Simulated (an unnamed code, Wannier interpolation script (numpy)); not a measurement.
**Strain and the Hall conductivities of NbC**

Aim: follow the Hall conductivities of NbC as the cell is strained.

Program: the unnamed code. Level of theory: PBE, plane waves, spinors with spin–orbit coupling; Wannier interpolation. Results are calculated unless marked as measured.

### 1. The structure

It takes space group Fm-3m (No. 225, cubic). Conventional cell: a = 4.469 Å, b = 4.469 Å, c = 4.469 Å, α = 90.00°, β = 90.00°, γ = 90.00°. Nb has 6 C at 2.23 Å nearest. C has 6 Nb at 2.23 Å nearest. Farther neighbours are not listed.

The cell is taken from the Crystallography Open Database. 

### 2. The state with spin–orbit coupling, the unnamed code

A spin Hall current needs spin–orbit coupling here, so the states are spinors from the start. The run fixes the density and the energy scale for the windows of the Wannier step. A path through the zone is solved too, as a test for the model.

Contents of input.yaml:

```yaml
crystal:
  lattice:
    - [0.0, 2.23455, 2.23455]
    - [2.23455, 0.0, 2.23455]
    - [2.23455, 2.23455, 0.0]
  atoms:
    - { symbol: Nb, position: [0.0, 0.0, 0.0] }
    - { symbol: C, position: [0.5, 0.5, 0.5] }
kpoints:
  mp_grid: { grid: [8, 8, 8] }
  band_path:
    path:
      - [0.0, 0.0, 0.0]
      - [0.5, 0.0, 0.5]
      - [0.625, 0.25, 0.625]
      - [0.375, 0.375, 0.75]
      - [0.0, 0.0, 0.0]
      - [0.5, 0.5, 0.5]
    npoints: 15
scf:
  occupations: { method: fermi_dirac, width: 0.05 }
  n_extra_bands: 19
  max_iter: 120
hamiltonian:
  xc: pbe
magnetization:
  noncollinear: true
  spin_orbit: true
output:
  write_bands: true
  eigenvalues: true
checkpoint:
  write: ck
```

Launch:

```
$ dft run input.yaml --threads 2 --pin off --max-ram 5120MiB --backend cpu --events-out ev --progress --plain --runs-dir out
```

Numbers of over 12 decimals in the logs are rounded to 6 here.

Log:

```text
scf.n_extra_bands = 19 over 17 filled bands (N_el = 17.0): the run solves 36 bands
Engine: dft, aarch64-unknown-linux-gnu
Pseudopotentials: kind: paw_fr
Pseudopotential: Nb, paw_fr, valence charge 13, recommended cutoff 420 eV (normal), Nb.paw#standard-fr
Pseudopotential: C, paw_fr, valence charge 4, recommended cutoff 420 eV (normal), C.paw#standard-fr
Functional definition: PBE
[...]
k-point 0: bands = [... 13 lower, 17.4578, 17.5561, 17.5561, 18.5299, 18.5299, 18.6013, 18.6013, 18.6013, ... 15 higher]
  k-point 1: bands = [... 13 lower, 16.5078, 16.5492, 16.5492, 18.0739, 18.0739, 18.0934, 18.0934, 19.2263, ... 15 higher]
  k-point 2: bands = [... 13 lower, 14.9668, 14.9981, 14.9981, 19.0262, 19.0262, 19.0354, 19.0354, 19.9668, ... 15 higher]
  k-point 28: bands = [... 13 lower, 14.3449, 14.4976, 14.4976, 20.3372, 20.3372, 20.3409, 20.3409, 22.0441, ... 15 higher]
[key lines of the parts left out:]
SCF converged after 7 iterations
Magnetization: |M| = 0.0000 μB,  M = (+0.0000, +0.0000, +0.0000) μB
Free energy (F): -4805.309871 eV
Fermi energy:    18.935539 eV
```

Run time: 4.7 s. Hardware: 2 threads of Arm Neoverse V2, shared host; peak memory 0.34 GiB; 9.1 s of CPU time.

This step gave:

```
Fermi energy : 18.94 eV
```

The run, held to time reversal, converged; its Fermi energy lies at 18.94 eV on this program's zero.

### 3. Overlaps and projections

Hall sums need up to millions of k-points, far too many to solve directly. Wannier functions carry the Hamiltonian from a coarse mesh to any point. States in the frozen window are kept exactly on the mesh, and the wide outer window gives the s and p orbitals states to project on.

Trial orbitals: Nb 5s, Nb 5p, Nb 4d, C 2s and C 2p (26 spinor functions). The windows are counted from the Fermi energy of the run before: outer to 48.0 eV above it, frozen to 3.0 eV.

input.yaml, the sections that differ from step 2:

```yaml
kpoints:
  mp_grid: { grid: [8, 8, 8] }
checkpoint:
  read: ck
output:
  wannier:
    kmesh: [5, 5, 5]
    projections:
      - { species: Nb, l: s, shell: 5 }
      - { species: Nb, l: p, shell: 5 }
      - { species: Nb, l: d, shell: 4 }
      - { species: C, l: s, shell: 2 }
      - { species: C, l: p, shell: 2 }
    seedname: w
    disentanglement: { window: [5.22, 66.94], frozen_window: [5.22, 21.94] }
# crystal, scf, hamiltonian, magnetization: as in step 2
```

Log:

```text
Nb: the file doesn't list 5p, so it is added from the neutral free atom; the dataset's partial waves leave at most 1.7e-3 of an orbital's norm unspanned inside its sphere
[...]
Crystal: 2 atoms, lattice volume = 22.315 Å³
Basis set: ecut = 420 eV, 411 PW (Γ)
Bands: 36, of which v1, the nominal top of the filled ones, is band 17 counted from 1 (16 counted from 0)
[...]
k-point 0: bands = [... 13 lower, 17.4579, 17.5562, 17.5562, 18.5298, 18.5298, 18.6012, 18.6012, 18.6012, ... 15 higher]
  k-point 1: bands = [... 13 lower, 16.5078, 16.5492, 16.5492, 18.0739, 18.0739, 18.0934, 18.0934, 19.2263, ... 15 higher]
  k-point 2: bands = [... 13 lower, 14.9668, 14.9981, 14.9981, 19.0262, 19.0262, 19.0354, 19.0354, 19.9668, ... 15 higher]
  k-point 28: bands = [... 13 lower, 14.3449, 14.4976, 14.4976, 20.3372, 20.3372, 20.3409, 20.3409, 22.0442, ... 15 higher]
[key lines of the parts left out:]
SCF converged after 2 iterations
Magnetization: |M| = 0.0000 μB,  M = (+0.0000, +0.0000, +0.0000) μB
Free energy (F): -4805.309871 eV
Fermi energy:    18.935565 eV
```

It took 12 s on 2 threads; peak memory 0.62 GiB.

The run wrote the overlaps, projections and energies for the next step.

### 4. Interpolation on dense meshes

Now the model is summed over the zone. Several meshes show the convergence; the finer ones use the symmetry of the state to skip equivalent points.

A script picks the subspace from the projections, lowers the spread by a short descent, and takes spin and orbital operators from the orthonormalised projections. Pairs of states closer than 0.02 eV are damped in the spin and orbital sums (the key broadening serves the optics alone). Meshes are rounded to multiples of the Wannier mesh, and the results are averaged over the point group, which imposes its zeros and equalities. The tops of the windows are set anew from the energies on the Wannier mesh. The key l_leaves_out drops the listed p shells from the orbital operator. 

Contents of berry.in:

```
seed = w
model = projections
fermi_energy = 18.93554
temperature = 300
threads = 2
electrons = 9
meshes = 25 25 25  55 55 55  80 80 80
reduce_mesh = true
outer_window = 5.22 66.63
frozen_window = 5.22 21.94
subspace_iterations = 15
spread_steps = 150
start = atomic
l_leaves_out = 2  # p shells of the metals
broadening = 0.1
bands_file = bands.tsv
path = 0 0 0  0.5 0 0.5  0.625 0.25 0.625  0.375 0.375 0.75  0 0 0  0.5 0.5 0.5
check_window = 1.5
```

Launch:

```
$ python berry.py berry.in
```

Log:

```text
Wannier interpolation of Berry-phase quantities

 bands 72, functions 26, k-points 125 (5 5 5), neighbours 8
 states in the outer window: 56 to 62; frozen: 12 to 18
 subspace: Omega_I = 18.9452 A^2 after 15 iterations; least singular value of the projections 4.64e-02; spread descent 19 steps; share on the trial orbitals 0.9858
 total spread 31.1160 A^2
   n      centre (A)                     spread (A^2)
   1    0.0000    0.0000    0.0000     1.8180
   2    0.0000    0.0000    0.0000     1.8180
   3    0.0000    0.0000    0.0000     1.8917
   4    0.0000    0.0000    0.0000     1.8917
   5    0.0000    0.0000    0.0000     1.8917
   6    0.0000    0.0000    0.0000     1.8917
[...]
sums are averaged over 96 operations of the point group (48 with time reversal)
 Fermi level of the model for 9 electrons at 300 K: 18.8118 eV (-124 meV from the typed one)

 bands on the path within 1.5 eV of the Fermi level: miss against the run's own, r.m.s. 21.3 meV, largest 101 meV (578 levels)
 model ready after 8 s

 anomalous Hall conductivity at the Fermi level (S/cm)
   mesh            T = 0: yz          zx          xy    |  T: yz          zx          xy       seconds   points summed
   25   25   25          0.0         0.0         0.0  |         0.0         0.0         0.0       8.7     15625
   55   55   55          0.0         0.0         0.0  |         0.0         0.0         0.0       3.9      7000
   80   80   80          0.0         0.0         0.0  |         0.0         0.0         0.0      10.0     18125
 mesh 25 25 25: spin Hall z:xy x:yz y:zx     -95.6     -95.6     -95.6; orbital    2294.6    2294.6    2294.6; Nernst   0.000   0.000   0.000
 mesh 55 55 55: spin Hall z:xy x:yz y:zx    -101.4    -101.4    -101.4; orbital    2289.9    2289.9    2289.9; Nernst   0.000   0.000   0.000
 mesh 80 80 80: spin Hall z:xy x:yz y:zx    -110.1    -110.1    -110.1; orbital    2290.2    2290.2    2290.2; Nernst   0.000   0.000   0.000
 largest part removed by the averaging on the shifted mesh 25 25 25 (noise of model and mesh): ahc 0, shc 7, ohc 116

 at the Fermi level, T = 300 K: states below 9.000, density of states 0.744 /eV a cell
[...]
plasma energies xx yy zz (eV):    7.551    7.551    7.551
[...]
spin Hall conductivity ((hbar/e) S/cm); rows current, columns field
   x         0.0        0.0        0.0
             0.0        0.0     -110.1
             0.0      110.1        0.0
   y         0.0        0.0      110.1
             0.0        0.0        0.0
          -110.1        0.0        0.0
   z         0.0     -110.1        0.0
           110.1        0.0        0.0
             0.0        0.0        0.0
 orbital (atom-centred) Hall conductivity ((hbar/e) S/cm); rows current, columns field
   x         0.0        0.0        0.0
             0.0        0.0     2290.2
             0.0    -2290.2        0.0
   y         0.0        0.0    -2290.2
             0.0        0.0        0.0
          2290.2        0.0        0.0
   z         0.0     2290.2        0.0
         -2290.2        0.0        0.0
             0.0        0.0        0.0
[...]
done after 31 s
```

Elapsed: 31 s, on 2 threads; peak memory 0.44 GiB; 55 s of CPU time.

Counting electrons on the dense mesh moves the Fermi energy by -124 meV from the typed one; the mesh and smearing of the self-consistent run and the miss of the model all enter. All sums of the script use the moved value.

The model follows the run's bands within 1.5 eV of the Fermi energy to 21 meV r.m.s. and 101 meV at worst, inside the 50 and 400 meV that were set as limits.

On the meshes from coarse to fine the spin Hall component z:xy at 300 K reads -96, -101 and -110 (hbar/e) S/cm. The last step changes it by about 8 %, in the same direction as the step before and not much less, so it is still drifting.

T = 300 K, mesh [80, 80, 80]. Table of spin Hall conductivity, z:xy = x:yz = y:zx by shift of the Fermi energy, zero at the neutral filling:

shift of the Fermi energy (eV), spin Hall conductivity, z:xy = x:yz = y:zx ((hbar/e) S/cm) and a bar from the least value:
```
    -1.50       -495 
    -1.40       -401 #######
    -1.30       -305 ##############
    -1.20       -159 ########################
    -1.10       -109 ############################
    -1.00       -105 ############################
    -0.90       -231 ###################
    -0.80       -264 #################
    -0.65       -184 #######################
    -0.55       -135 ##########################
    -0.45       -155 #########################
    -0.35       -135 ##########################
    -0.25       -138 ##########################
    -0.15       -125 ###########################
    -0.05       -111 ############################
     0.00       -110 ############################
     0.05       -102 #############################
     0.15        -96 #############################
     0.25        -94 #############################
     0.35        -96 #############################
     0.45       -101 #############################
     0.55       -110 ############################
     0.65       -127 ###########################
     0.80       -125 ###########################
     0.90       -152 #########################
     1.00       -120 ###########################
     1.10       -149 #########################
     1.20       -116 ############################
     1.30       -108 ############################
     1.40        -82 ##############################
     1.50        -92 #############################
```

### 5. The state with spin–orbit coupling, the unnamed code

The cell is changed (volume strain +0.060, counted from the unstrained cell), and the chain is run anew.

The cell differs from the one that the last finished run ended in (a 3.160 → 3.222 Å, b 3.160 → 3.222 Å, c 3.160 → 3.222 Å).

input.yaml, the sections that differ from step 3:

```yaml
crystal:
  lattice:
    - [0.0, 2.27837583, 2.27837583]
    - [2.27837583, 0.0, 2.27837583]
    - [2.27837583, 2.27837583, 0.0]
  atoms:
    - { symbol: Nb, position: [0.0, 0.0, 0.0] }
    - { symbol: C, position: [0.5, 0.5, 0.5] }
kpoints:
  mp_grid: { grid: [8, 8, 8] }
  band_path:
    path:
      - [0.0, 0.0, 0.0]
      - [0.5, 0.0, 0.5]
      - [0.625, 0.25, 0.625]
      - [0.375, 0.375, 0.75]
      - [0.0, 0.0, 0.0]
      - [0.5, 0.5, 0.5]
    npoints: 15
output:
  write_bands: true
  eigenvalues: true
checkpoint:
  write: ck
# scf, hamiltonian, magnetization: as in step 3
```

Launch:

```
$ dft run input.yaml --threads 2 --pin off --max-ram 5120MiB --backend cpu --events-out ev --progress --plain --runs-dir out
```

Log:

```text
[...]
Crystal: 2 atoms, lattice volume = 23.654 Å³
Basis set: ecut = 420 eV, 459 PW (Γ)
Bands: 36, of which v1, the nominal top of the filled ones, is band 17 counted from 1 (16 counted from 0)
Symmetry: 48 space group operations + 48 with time reversal
[...]
k-points: 29 of 512
Projection manifold: j_resolved (fully-relativistic pseudo-atomic orbitals)
[...]
k-point 0: bands = [... 13 lower, 16.3588, 16.4581, 16.4581, 17.3858, 17.3858, 17.4525, 17.4525, 17.4525, ... 15 higher]
  k-point 1: bands = [... 13 lower, 15.4556, 15.4988, 15.4988, 16.9310, 16.9310, 16.9510, 16.9510, 18.0187, ... 15 higher]
  k-point 2: bands = [... 13 lower, 14.0008, 14.0329, 14.0329, 17.8082, 17.8082, 17.8176, 17.8176, 18.7005, ... 15 higher]
  k-point 28: bands = [... 13 lower, 13.3119, 13.4501, 13.4501, 19.0313, 19.0313, 19.0410, 19.0410, 20.5464, ... 15 higher]
[key lines of the parts left out:]
SCF converged after 7 iterations
Magnetization: |M| = 0.0000 μB,  M = (+0.0000, +0.0000, +0.0000) μB
Free energy (F): -4805.266248 eV
Fermi energy:    17.722984 eV
```

Wall time 4.6 s (2 threads); peak memory 0.35 GiB; 8.9 s of CPU time.

Read from the output:

- Fermi energy: 17.72 eV

The run, held to time reversal, converged; its Fermi energy lies at 17.72 eV on this program's zero.

### 6. Overlaps and projections

The Wannier step is made anew for this run.

Trial orbitals: Nb 5s, Nb 5p, Nb 4d, C 2s and C 2p (26 spinor functions). The windows are counted from the Fermi energy of the run before: outer to 47.9 eV above it, frozen to 3.0 eV.

input.yaml, the sections that differ from step 5:

```yaml
kpoints:
  mp_grid: { grid: [8, 8, 8] }
checkpoint:
  read: ck
output:
  wannier:
    kmesh: [5, 5, 5]
    projections:
      - { species: Nb, l: s, shell: 5 }
      - { species: Nb, l: p, shell: 5 }
      - { species: Nb, l: d, shell: 4 }
      - { species: C, l: s, shell: 2 }
      - { species: C, l: p, shell: 2 }
    seedname: w
    disentanglement:
      window: [4.34, 65.65]
      frozen_window: [4.34, 20.72]
      conv_tol: 1.0e-07
      mix: 1.0
    minimise: true
    conv_tol: 1.0e-05
    max_iter: 1500
    write_tb: true
# crystal, scf, hamiltonian, magnetization: as in step 5
```

Log:

```text
[...]
Crystal: 2 atoms, lattice volume = 23.654 Å³
Basis set: ecut = 420 eV, 459 PW (Γ)
Bands: 36, of which v1, the nominal top of the filled ones, is band 17 counted from 1 (16 counted from 0)
Symmetry: 48 space group operations + 48 with time reversal
[...]
k-points: 29 of 512
Projection manifold: j_resolved (fully-relativistic pseudo-atomic orbitals)
[...]
WARN: <dir> 256 periodic images of 256 elements of H(R) lie 4.88e-4 to 1.95e-3 Å beyond their element's nearest image, near the 9.77e-4 Å window within which an element is shared among its images; whether they share it moves the interpolated H(k) by 5.1e-3 eV (Frobenius norm, root mean square over the Brillouin zone); at the model's own mesh points H(k) does not change
[key lines of the parts left out:]
SCF converged after 2 iterations
Magnetization: |M| = 0.0000 μB,  M = (+0.0000, +0.0000, +0.0000) μB
Free energy (F): -4805.266248 eV
Fermi energy:    17.722991 eV
```

The job ended after 20 s (2 threads; peak memory 0.63 GiB; 36 s of CPU time).

This step gave:

```yaml
gauge_invariant_spread: 19.29 Å²
total_spread: 24.05 Å²
line_searches_of_the_spread: 87
subspace_iterations: 105
mean_miss_of_frozen_states_between_mesh_points: 0.007862 eV
```

### 7. Berry-phase sums

The script again builds its own model from the overlaps and sums it.

berry.in: that of step 4 with these lines changed.

```diff
@@ -2,3 +2,3 @@
 model = projections
-fermi_energy = 18.93554
+fermi_energy = 17.72298
 temperature = 300
@@ -8,4 +8,4 @@
 reduce_mesh = true
-outer_window = 5.22 66.63
-frozen_window = 5.22 21.94
+outer_window = 4.34 65.14
+frozen_window = 4.34 20.72
 subspace_iterations = 15
```

Launch:

```
$ python berry.py berry.in
```

Log:

```text
Wannier interpolation of Berry-phase quantities

 bands 74, functions 26, k-points 125 (5 5 5), neighbours 8
 states in the outer window: 58 to 64; frozen: 14 to 18
 subspace: Omega_I = 19.1969 A^2 after 15 iterations; least singular value of the projections 5.13e-02; spread descent 19 steps; share on the trial orbitals 0.9859
 total spread 31.6526 A^2
   n      centre (A)                     spread (A^2)
   1    0.0000    0.0000    0.0000     1.8666
   2    0.0000    0.0000    0.0000     1.8666
   3    0.0000    0.0000    0.0000     1.9328
   4    0.0000    0.0000    0.0000     1.9328
   5    0.0000    0.0000    0.0000     1.9328
   6    0.0000    0.0000    0.0000     1.9328
[...]
sums are averaged over 96 operations of the point group (48 with time reversal)
 Fermi level of the model for 9 electrons at 300 K: 17.6147 eV (-108 meV from the typed one)

 bands on the path within 1.5 eV of the Fermi level: miss against the run's own, r.m.s. 19.0 meV, largest 92 meV (624 levels)
 model ready after 8 s

 anomalous Hall conductivity at the Fermi level (S/cm)
   mesh            T = 0: yz          zx          xy    |  T: yz          zx          xy       seconds   points summed
   25   25   25          0.0         0.0         0.0  |         0.0         0.0         0.0       8.6     15625
   55   55   55          0.0         0.0         0.0  |         0.0         0.0         0.0       4.0      7000
   80   80   80          0.0         0.0         0.0  |         0.0         0.0         0.0      10.0     18125
 mesh 25 25 25: spin Hall z:xy x:yz y:zx     -95.7     -95.7     -95.7; orbital    2121.0    2121.0    2121.0; Nernst   0.000   0.000   0.000
 mesh 55 55 55: spin Hall z:xy x:yz y:zx    -109.0    -109.0    -109.0; orbital    2115.7    2115.7    2115.7; Nernst   0.000   0.000   0.000
 mesh 80 80 80: spin Hall z:xy x:yz y:zx    -112.6    -112.6    -112.6; orbital    2116.9    2116.9    2116.9; Nernst   0.000   0.000   0.000
 largest part removed by the averaging on the shifted mesh 25 25 25 (noise of model and mesh): ahc 0, shc 3, ohc 98

 at the Fermi level, T = 300 K: states below 8.999, density of states 0.792 /eV a cell
[...]
plasma energies xx yy zz (eV):    7.179    7.179    7.179
[...]
spin Hall conductivity ((hbar/e) S/cm); rows current, columns field
   x         0.0        0.0        0.0
             0.0        0.0     -112.6
             0.0      112.6        0.0
   y         0.0        0.0      112.6
             0.0        0.0        0.0
          -112.6        0.0        0.0
   z         0.0     -112.6        0.0
           112.6        0.0        0.0
             0.0        0.0        0.0
 orbital (atom-centred) Hall conductivity ((hbar/e) S/cm); rows current, columns field
   x         0.0        0.0        0.0
             0.0        0.0     2116.9
             0.0    -2116.9        0.0
   y         0.0        0.0    -2116.9
             0.0        0.0        0.0
          2116.9        0.0        0.0
   z         0.0     2116.9        0.0
         -2116.9        0.0        0.0
             0.0        0.0        0.0
[...]
done after 31 s
```

Wall time 31 s (2 threads); peak memory 0.46 GiB.

Counting electrons on the dense mesh moves the Fermi energy by -108 meV from the typed one; the mesh and smearing of the self-consistent run and the miss of the model all enter. All sums of the script use the moved value.

The model follows the run's bands within 1.5 eV of the Fermi energy to 19 meV r.m.s. and 92 meV at worst, inside the 50 and 400 meV that were set as limits.

On the meshes from coarse to fine the spin Hall component z:xy at 300 K reads -96, -109 and -113 (hbar/e) S/cm. The last step changes it by about 3 %.

[end of part 1 of 2]

[Logs and program files are shortened in this print: banners, set-up blocks, solver, clock and traceback lines can be left out without a mark of their own.]

[Logs are printed without paths, hosts, clocks, repeated set-up lines and the standing remarks that a program may print on its own settings, such as how far it seeks lower states.]

[Hosts, paths, dates, database ids (printed as entryN), source tags and the programs' standing remarks are cut or masked in the printed files.]

[Where a cell is said to come from a database of computed structures, the database is the Materials Project.]

[Lattice constants of own cells that a recipe calls measured were typed without a cited source.]
